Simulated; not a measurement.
**ZnSiAs2 (I-42d): converging the G0W0 gap**

How do accuracy and time trade against each other in G0W0 on ZnSiAs2 (I-42d)?

Program: an electronic-structure code. Level of theory: G0W0 on LDA, plane waves, PAW; PAW set soft_1. Results are calculated unless marked as measured.

Most raw output is cut from this account.

## 1. The starting structure

Symmetry: I-42d, No. 122, tetragonal system. Conventional cell: a = 5.607 Å, b = 5.607 Å, c = 10.939 Å, α = 90.00°, β = 90.00°, γ = 90.00°. Nearest to Zn lie 4 As at 2.45 Å. Nearest to Si lie 4 As at 2.37 Å. Nearest to As lie 2 Si at 2.37 Å and 2 Zn at 2.45 Å. Farther neighbours are not listed.

As a file:

```cif
data_structure
_symmetry_space_group_name_H-M 'I-42d'
_symmetry_Int_Tables_number 122
_cell_length_a 5.6070
_cell_length_b 5.6070
_cell_length_c 10.9387
_cell_angle_alpha 90.000
_cell_angle_beta 90.000
_cell_angle_gamma 90.000
_cell_volume 343.89
loop_
_atom_site_label
_atom_site_type_symbol
_atom_site_symmetry_multiplicity
_atom_site_Wyckoff_symbol
_atom_site_fract_x
_atom_site_fract_y
_atom_site_fract_z
_atom_site_occupancy
Zn1 Zn 4 a 0.00000 0.00000 0.00000 1
Si1 Si 4 b 0.50000 0.50000 0.00000 1
As1 As 8 d 0.73721 0.75000 0.12500 1
```

The cell and positions are those that the Materials Project relaxed with its own functionals (PBE, PBE+U or r2SCAN), kept fixed.

## 2. 154 empty bands, screening to 54 eV

G0W0 replaces the xc potential by the self-energy, built once from these orbitals. Only a window of levels is corrected, while the sums run over the empty bands that the input names. This step takes PAW set soft_1 files.

File input.yaml:

```yaml
crystal:
  lattice:
    - [-2.8034814401, 2.8034814401, 5.4693400406]
    - [2.8034814401, -2.8034814401, 5.4693400406]
    - [2.8034814401, 2.8034814401, -5.4693400406]
  atoms:
    - { symbol: Zn, position: [0.0, 0.0, 0.0] }
    - { symbol: Zn, position: [0.75, 0.25, 0.5] }
    - { symbol: Si, position: [0.5, 0.5, 0.0] }
    - { symbol: Si, position: [0.25, 0.75, 0.5] }
    - { symbol: As, position: [0.875, 0.86220828, 0.48720828] }
    - { symbol: As, position: [0.13779172, 0.625, 0.01279172] }
    - { symbol: As, position: [0.61220828, 0.125, 0.98720828] }
    - { symbol: As, position: [0.375, 0.38779172, 0.51279172] }
kpoints:
  mp_grid: { grid: [4, 4, 4] }
hamiltonian:
  xc: lda
  pseudopotentials: { kind: paw, paw: { folder: soft_1 }, xc_functional: pbe }
scf:
  occupations: { method: fixed }
gw:
  n_empty_bands: 154
  ecut_chi: 54
  qp_bands: [v2, c2]
  qp_kpoints: band_edges
  screening: { model: contour_deformation }
```

Run with:

```console
$ dft run input.yaml --threads 24 --pin off --max-ram 82944MiB --backend cuda --events-out ev --progress --plain --runs-dir out --devices 1 --max-vram 78GiB
```

Run time: 5.2 s. Hardware: 1 × NVIDIA GB200 (shared by 2 runs) with 24 threads of Arm Neoverse V2, shared host; peak memory 1.4 GiB.

This step gave:

```yaml
bands_summed: 200
rpa_eps_infinity_on_this_mesh_eigenvalues: 16.12, 16.12, 18.08
plane_waves_in_the_screening_matrix: 147
q_points_in_the_mesh: 64
g0w0_gap_on_the_mesh: 1.369 eV
k_of_the_valence_top: 0, 0, 0
k_of_the_conduction_bottom: 0, 0, 0
starting_gap_on_the_mesh: 0.9403 eV
z_at_the_valence_top: 0.7658
z_at_the_conduction_bottom: 0.7778
least_direct_g0w0_gap_on_the_computed_points: 1.369 eV
```

The gap on the mesh goes from 0.94 eV to 1.37 eV, a correction of +0.43 eV, though a band edge has moved to another state.

## 3. 438 empty bands, screening to 108 eV

Another rung: the empty bands reach about as high as the screening cutoff, so the two stay in balance.

input.yaml: that of step 2 with these lines changed.

```diff
@@ -22,4 +22,4 @@
 gw:
-  n_empty_bands: 154
-  ecut_chi: 54
+  n_empty_bands: 438
+  ecut_chi: 108
   qp_bands: [v2, c2]
```

Elapsed: 11 s, on 1 × NVIDIA GB200 (shared by 2 runs) with 24 threads; peak memory 2.2 GiB; 36 s of CPU time.

This step gave:

```
bands summed                                 : 484
RPA ε∞ on this mesh (eigenvalues)            : 15.96, 15.96, 17.77
plane waves in the screening matrix          : 445
q-points in the mesh                         : 64
G0W0 gap on the mesh                         : 1.541 eV
k of the valence top                         : 0, 0, 0
k of the conduction bottom                   : 0, 0, 0
starting gap on the mesh                     : 0.9403 eV
Z at the valence top                         : 0.7618
Z at the conduction bottom                   : 0.7768
least direct G0W0 gap on the computed points : 1.541 eV
```

Against the run with 4×4×4 mesh, 154 empty bands, screening to 54 eV, PAW set soft_1 files, the gap moves by +0.17 eV.

## 4. 942 empty bands, screening to 180 eV

input.yaml: that of step 3 with these lines changed.

```diff
@@ -22,4 +22,4 @@
 gw:
-  n_empty_bands: 438
-  ecut_chi: 108
+  n_empty_bands: 942
+  ecut_chi: 180.0
   qp_bands: [v2, c2]
```

It took 39 s on 1 × NVIDIA GB200 (shared by 2 runs) with 24 threads; peak memory 3.9 GiB.

This step gave:

| Quantity | Value |
| --- | --- |
| bands summed | 988 |
| RPA ε∞ on this mesh (eigenvalues) | 15.97, 15.97, 17.78 |
| plane waves in the screening matrix | 951 |
| G0W0 gap on the mesh | 1.612 eV |
| k of the valence top | 0, 0, 0 |
| k of the conduction bottom | 0, 0, 0 |
| starting gap on the mesh | 0.9403 eV |
| least direct G0W0 gap on the computed points | 1.612 eV |

Against the run with 4×4×4 mesh, 438 empty bands, screening to 108 eV, PAW set soft_1 files, the gap moves by +0.07 eV.

## 5. Changing the frequency model: 4×4×4 mesh, 438 empty bands, screening to 108 eV, plasmon pole, PAW set soft_1 files

A plasmon pole stands in for the full frequency dependence of the screening; this run shows what that costs in accuracy. Bands and cutoff differ from the step before, so it is read against an earlier run that matches them.

input.yaml: that of step 4 with these lines changed.

```diff
@@ -22,6 +22,6 @@
 gw:
-  n_empty_bands: 942
-  ecut_chi: 180.0
+  n_empty_bands: 438
+  ecut_chi: 108
   qp_bands: [v2, c2]
   qp_kpoints: band_edges
-  screening: { model: contour_deformation }
+  screening: { model: godby_needs }
```

Elapsed: 9.8 s, on 1 × NVIDIA GB200 (shared by 2 runs) with 24 threads; peak memory 3 GiB.

This step gave:

```yaml
bands_summed: 484
plasmon_pole_fit_frequency: 27.16 eV
rpa_eps_infinity_on_this_mesh_eigenvalues: 15.96, 15.96, 17.77
plane_waves_in_the_screening_matrix: 445
g0w0_gap_on_the_mesh: 1.508 eV
k_of_the_valence_top: 0, 0, 0
k_of_the_conduction_bottom: 0, 0, 0
starting_gap_on_the_mesh: 0.9403 eV
least_direct_g0w0_gap_on_the_computed_points: 1.508 eV
```

Against the run with 4×4×4 mesh, 438 empty bands, screening to 108 eV, PAW set soft_1 files, the gap moves by −0.03 eV.

## 6. Changing the files: 4×4×4 mesh, 438 empty bands, screening to 108 eV, hard PAW files

Other atomic data (hard PAW) test the pseudisation: the cutoff goes from 420 to 660 eV and the valence electrons from 92 to 108, which opens shells that were frozen.

This step: G0W0 on LDA, plane waves, PAW.

input.yaml: that of step 5 with these lines changed.

```diff
@@ -18,3 +18,3 @@
   xc: lda
-  pseudopotentials: { kind: paw, paw: { folder: soft_1 }, xc_functional: pbe }
+  pseudopotentials: { kind: paw, source: dft }
 scf:
@@ -26,2 +26,2 @@
   qp_kpoints: band_edges
-  screening: { model: godby_needs }
+  screening: { model: contour_deformation }
```

Elapsed: 18 s, on 1 × NVIDIA GB200 (shared by 2 runs) with 24 threads; peak memory 2.7 GiB.

This step gave:

```yaml
bands_summed: 492
rpa_eps_infinity_on_this_mesh_eigenvalues: 15.96, 15.96, 17.75
plane_waves_in_the_screening_matrix: 445
g0w0_gap_on_the_mesh: 1.537 eV
k_of_the_valence_top: 0, 0, 0
k_of_the_conduction_bottom: 0, 0, 0
starting_gap_on_the_mesh: 0.9419 eV
least_direct_g0w0_gap_on_the_computed_points: 1.537 eV
```

Against the run with 4×4×4 mesh, 438 empty bands, screening to 108 eV, PAW set soft_1 files, the gap moves by −0.004 eV.

## 7. The runs together

Times are wall times on 1 × NVIDIA GB200 (shared by 2 runs) with 24 threads of Arm Neoverse V2, shared host, good to a factor of about two.

| mesh | files | frequency | bands summed | cutoff (eV) | start (eV) | G0W0 (eV) | time | host memory (GiB) |
| --- | --- | --- | --- | --- | --- | --- | --- | --- |
| 4×4×4 | PAW set soft_1 | contour deformation | 200 | 54 | 0.940 | 1.369 | 5.2 s | 1.4 |
| 4×4×4 | PAW set soft_1 | contour deformation | 484 | 108 | 0.940 | 1.541 | 11 s | 2.2 |
| 4×4×4 | PAW set soft_1 | contour deformation | 988 | 180 | 0.940 | 1.612 | 39 s | 3.9 |
| 4×4×4 | PAW set soft_1 | plasmon pole | 484 | 108 | 0.940 | 1.508 | 9.8 s | 3.0 |
| 4×4×4 | hard PAW | contour deformation | 492 | 108 | 0.942 | 1.537 | 18 s | 2.7 |

How the two edges are built up, in eV (the quasiparticle level is the starting level plus Σx plus Σc less Vxc):

| run | edge | start | Σx | Σc | Vxc | Z | QP |
| --- | --- | --- | --- | --- | --- | --- | --- |
| 200 bands | valence top | 7.37 | -17.28 | 1.45 | -15.93 | 0.77 | 7.46 |
| 200 bands | conduction bottom | 8.44 | -7.25 | -3.52 | -11.16 | 0.78 | 8.83 |
| 484 bands | valence top | 7.37 | -17.28 | 1.11 | -15.93 | 0.76 | 7.12 |
| 484 bands | conduction bottom | 8.44 | -7.25 | -3.70 | -11.16 | 0.78 | 8.66 |
| 988 bands | valence top | 7.37 | -17.28 | 0.97 | -15.93 | 0.76 | 6.98 |
| 988 bands | conduction bottom | 8.44 | -7.25 | -3.76 | -11.16 | 0.78 | 8.59 |

 Where G0W0 reorders the edges (200 bands, 484 bands and 988 bands), the two states listed lie further apart at the start than the starting gap.

## 8. Outcome

| Quantity | Value |
| --- | --- |
| 200 bands, 54 eV | 1.369 eV |
| 484 bands, 108 eV | 1.541 eV |
| 988 bands, 180 eV | 1.612 eV |
| mesh and start | 4×4×4, LDA |

From 200 to 988 bands the gap moves by +0.24 eV while the time grows 7.5-fold. Σc changes by −0.48 eV at the valence top and −0.24 eV at the conduction bottom, so the valence edge carries most of the change. The states at the edges change along the series or lie close to crossing, so no limit is drawn from it. The plasmon-pole model gives −0.03 eV against contour deformation, 6 % of the correction. Hard PAW files move the gap by −0.004 eV at equal bands and cutoff, +0.002 eV of it in the start. The many-body steps are scalar-relativistic: spin-orbit coupling is not in them.

[Paths, hosts, dates, memory and timing lines, banners, echoed tables and standing remarks are left out of the program output.]

[Logs are printed without paths, hosts, clocks, repeated set-up lines and the standing remarks that a program may print on its own settings, such as how far it seeks lower states.]

[Runs of the session that timed out or met a known fault of the program may be left out.]

[Cells called generated may have been cut or substituted from an entry of the Crystallography Open Database or the Materials Project.]

[Hosts, paths, dates, database ids (printed as entryN), source tags and the programs' standing remarks are cut or masked in the printed files.]
